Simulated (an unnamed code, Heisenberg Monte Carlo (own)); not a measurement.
# From J_ij to an ordering temperature, by hand: YCoC

The couplings of YCoC come from one DFT run. What ordering temperature do they give in mean field, and can the program's values be reproduced by hand?

Calculated with the unnamed code; PBEsol; plane-wave spin-polarised DFT, collinear, PAW, exchange couplings from one run's states; PAW set soft_1.

In doubt: couplings from runs with rigid moments are approximate, which bears on exchange couplings and what follows from them.

## Step 1: Starting point

Symmetry: P4/mmm, No. 123, tetragonal system. The conventional cell has a = 3.568 Å, b = 3.568 Å, c = 3.619 Å, α = 90.00°, β = 90.00°, γ = 90.00°. Nearest to Y lie 4 C at 2.52 Å. Co has 2 C at 1.81 Å nearest. Nearest to C lie 2 Co at 1.81 Å and 4 Y at 2.52 Å. Farther neighbours are not listed.

## Step 2: What the run gave

The input, input.yaml:

```yaml
crystal:
  lattice:
    - [7.135866, 0.0, 0.0]
    - [3.567933, 3.567933, 0.0]
    - [3.567933, 0.0, 3.619114]
  atoms:
    - { symbol: "Y", position: [0.0, 0.0, 0.0] }
    - { symbol: "Y", position: [0.5, 0.0, 0.0] }
    - { symbol: Co, position: [0.75, 0.5, 0.5], spin: 0.5 }
    - { symbol: Co, position: [0.25, 0.5, 0.5], spin: -0.5 }
    - { symbol: C, position: [0.0, 0.5, 0.0] }
    - { symbol: C, position: [0.5, 0.5, 0.0] }
magnetization:
  spin_polarized: true
kpoints:
  mp_grid: { grid: [6, 12, 12] }
  band_path:
    path:
      - [0.0, 0.0, 0.0]
      - [1.0, 0.5, 0.5]
      - [1.0, 0.5, 0.75]
      - [0.5, 0.0, 0.5]
      - [0.0, 0.0, 0.0]
      - [0.0, 0.0, 0.5]
      - [0.2570209315, 0.0, 0.6285104657]
    npoints: 11
hamiltonian:
  xc: pbesol
  pseudopotentials: { kind: paw, paw: { folder: soft_1 }, xc_functional: pbe }
scf:
  occupations: { method: fermi_dirac, width: 0.1 }
  lower_state_search: "off"
output:
  write_bands: true
  eigenstates:
    nscf_kmesh: { grid: [6, 12, 12] }
    top_band: c64
    exchange_couplings: { magnetic: [{ species: Co }] }
checkpoint:
  read: ground.run
```

The run is started by

```console
$ dft run input.yaml --threads 4 --pin off --max-ram 8192MiB --backend cpu --events-out ev --progress --plain --runs-dir out
```

Numbers of over 12 decimals in the logs are rounded to 6 here.

The log of the run:

```text
[...]
k-point 0 ↑: bands = [... 28 lower, 11.2485, 11.3535, 11.6044, 11.6044, 11.7086, 12.5590, 12.9365, 13.5531, ... 3 higher]
  k-point 1 ↑: bands = [... 28 lower, 11.2463, 11.3572, 11.7091, 11.8814, 11.8814, 12.5481, 13.3614, 13.5166, ... 3 higher]
  k-point 2 ↑: bands = [... 28 lower, 11.2092, 11.3711, 11.7114, 12.4218, 12.4218, 12.4756, 13.4104, 14.1169, ... 3 higher]
  k-point 99 ↓: bands = [... 28 lower, 10.8403, 10.9641, 11.2327, 11.6101, 12.9216, 13.1142, 13.1555, 13.5609, ... 3 higher]
[key lines of the parts left out:]
SCF converged after 3 iterations
Magnetization: -0.0000 μB (32.0000 up, 32.0000 down)
Free energy (F): -18271.347569 eV
Fermi energy:    12.057661 eV
```

It took 5.9 min on 4 threads of AMD EPYC 9R45, shared host; peak memory 2.9 GiB.

This run about the antiferromagnetic state, at constrained moments, gave the couplings below. The convention is E = −Σ J_ij e_i·e_j over ordered pairs of unit vectors, so every pair counts twice and J > 0 favours parallel moments. The Co atoms that carry the moments see the same couplings, so one of them stands for all; s is +1 for neighbours whose moment is parallel in this state and −1 for opposed ones.

```csv
distance (Å),neighbours z,s,J (meV)
3.57,4,-1,2.08
3.62,2,-1,-5.6
5.05,4,+1,-0.00108
5.08,8,+1,0.951
6.21,8,-1,-0.0656
7.14,4,+1,0.00148
7.24,2,+1,1.23
7.98,8,-1,-0.00748
8.00,8,-1,0.0357
8.07,8,-1,-0.265
8.76,16,+1,-0.0103
8.82,8,+1,-0.00081
10.09,4,+1,-0.00507
10.16,8,+1,0.0562
```

Shells beyond 10.16 Å are left out: from this cut on the running sum stays, over the next shells, within 2.5 % of the sum out to 11.8 Å, so closeness to the program's value is partly built in; the exercise shows the formula.

## Step 3: Mean-field temperature

In mean field each spin sees h = 2 J₀ m along its own direction, with J₀ = Σ z s J (the 2 comes from counting each pair twice). For classical unit spins m = coth x − 1/x with x = h/k_BT, which is x/3 for small x, so order sets in at k_BT = 2 J₀/3.

| distance (Å) | z × s × J | term (meV) | running J₀ (meV) | 2 J₀/3k_B (K) |
| --- | --- | --- | --- | --- |
| 3.57 | 4 × (-1) × (2.08) | -8.32 | -8.32 | -64.4 |
| 3.62 | 2 × (-1) × (-5.6) | 11.2 | 2.88 | 22.3 |
| 5.05 | 4 × (+1) × (-0.00108) | -0.00432 | 2.88 | 22.2 |
| 5.08 | 8 × (+1) × (0.951) | 7.61 | 10.5 | 81.1 |
| 6.21 | 8 × (-1) × (-0.0656) | 0.525 | 11.0 | 85.2 |
| 7.14 | 4 × (+1) × (0.00148) | 0.00592 | 11.0 | 85.2 |
| 7.24 | 2 × (+1) × (1.23) | 2.46 | 13.5 | 104 |
| 7.98 | 8 × (-1) × (-0.00748) | 0.0598 | 13.5 | 105 |
| 8.00 | 8 × (-1) × (0.0357) | -0.286 | 13.2 | 103 |
| 8.07 | 8 × (-1) × (-0.265) | 2.12 | 15.4 | 119 |
| 8.76 | 16 × (+1) × (-0.0103) | -0.165 | 15.2 | 118 |
| 8.82 | 8 × (+1) × (-0.00081) | -0.00648 | 15.2 | 118 |
| 10.09 | 4 × (+1) × (-0.00507) | -0.0203 | 15.2 | 117 |
| 10.16 | 8 × (+1) × (0.0562) | 0.450 | 15.6 | 121 |

With k_B = 0.08617 meV/K: T = 2 × 15.63 / (3 × 0.08617) = 121 K. The program, summing all shells, gives 124 K.

## Step 4: A check against total energies

The energy of a collinear order is −Σ z s J a spin, with the signs s of that order. Summed by program over every pair out to 11.8 Å, against the free energies of self-consistent runs at a smearing of 0.1 eV (meV a magnetic atom, above «antiferro q=(1/2,1/2,1/2) +−»; q in fractions of the reciprocal vectors of the smallest cell):

| typed order | from the couplings | self-consistent | largest moment (μB) |
| --- | --- | --- | --- |
| antiferro q=(0,0,1/2) +− | 2.48 | 1.48 | 0.36 |

## Step 5: What came out

| Property | Result |
| --- | --- |
| J₀ from the table | 15.6 meV |
| mean-field temperature by hand | 121 K |
| mean-field temperature of the program | 124 K |

In words: The table gives J₀ = 15.6 meV and a mean-field temperature of 121 K, 2.9 % from the program's value. Summed by distance, the neighbours at 3.62 Å support the order most, with 11.2 meV. The negative terms, 6 of 14, work against the order and lower J₀ by 8.80 meV together. The couplings miss the energies of the other orders by up to 68 %; leaving out the last 1 Å of pairs moves the sums by up to 0.245 meV. Fluctuations lower the estimate: 61.2 K by Tyablikov, 66.7 K by Monte Carlo (own code), smoothed heat-capacity peak and 72.5 K by its susceptibility peak, against 124 K in mean field.

Caveats: In sibling runs with other settings (the kind of rotation and strain; 1 of 5 at rigid moments) the mean-field temperature, where this order stays the lowest by its couplings, runs from 49.3 to 348 K. This exercise is set only for crystals whose listed pairs give the program's mean-field value within 4 %, so that agreement is no test of the method. Temperatures are for classical spins of fixed length. Moments collapsed or turned in other starts, so a Heisenberg model is a rough guide here. The cell is a computed entry of a database, at its computed volume; whether it is the phase that this substance takes at low temperature was not checked, so the results belong to this structure alone. The program's own search for lower states was off in the run that this rests on.

[Logs and program files are shortened in this print: banners, set-up blocks, solver, clock and traceback lines can be left out without a mark of their own.]

[Logs are printed without paths, hosts, clocks, repeated set-up lines and the standing remarks that a program may print on its own settings, such as how far it seeks lower states.]

[Hosts, paths, dates, database ids (printed as entryN), source tags and the programs' standing remarks are cut or masked in the printed files.]

[Where a cell is said to come from a database of computed structures, the database is the Materials Project.]
